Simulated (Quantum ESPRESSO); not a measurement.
Records of electronic-structure calculations.

```cif
data_mgte
_symmetry_space_group_name_H-M 'F-43m'
_symmetry_Int_Tables_number 216
_cell_length_a 6.4640
_cell_length_b 6.4640
_cell_length_c 6.4640
_cell_angle_alpha 90.000
_cell_angle_beta 90.000
_cell_angle_gamma 90.000
_cell_volume 270.09
loop_
_atom_site_label
_atom_site_type_symbol
_atom_site_symmetry_multiplicity
_atom_site_Wyckoff_symbol
_atom_site_fract_x
_atom_site_fract_y
_atom_site_fract_z
_atom_site_occupancy
Te1 Te 4 d 0.25000 0.25000 0.75000 1
Mg1 Mg 4 a 0.00000 0.00000 0.00000 1
_calc_subject 'How MgTe absorbs and reflects light'
_calc_method 'DFT, PBE, plane waves with norm-conserving potentials (PseudoDojo), scalar-relativistic, independent-particle optical response without local fields and without the non-local commutator (and 2 further levels or steps)'
_calc_program 'Quantum ESPRESSO 7.5'
_calc_settings_of_one_run 'response mesh 9×9×9, line width 0.2 eV, cutoff 90 Ry'
_calc_cost '4 runs, 11 min in all on 4 MPI ranks of Arm Neoverse V2, shared host (the runs of this entry)'
_calc_notes 'Excitons and phonon-assisted transitions are missing, and so are local fields; PBE gaps are as a rule too small, which pulls the onset down and ε∞ up. Spin-orbit coupling is left out although heavy atoms are present. epsilon.x leaves out the commutator of the non-local potential, so its intensities are off, as a rule too high.'
_calc_electronic_dielectric_constant_eps_infinity_mean_over_x_y_and_z_by_symmetry_where_fewer_were_run_independent_particles '5.44'
_calc_main_peak_of_im_epsilon_first_axis '4.65 eV'
_calc_centre_of_weight_of_the_strongest_loss_peak_in_the_window_first_axis '13.2 eV'
```

[Machine, clock, banner and «Message from routine» lines are left out of the logs.]

[Logs are printed without paths, hosts, clocks, repeated set-up lines and the standing remarks that a program may print on its own settings, such as how far it seeks lower states.]

[Hosts, paths, dates, database ids (printed as entryN), source tags and the programs' standing remarks are cut or masked in the printed files.]
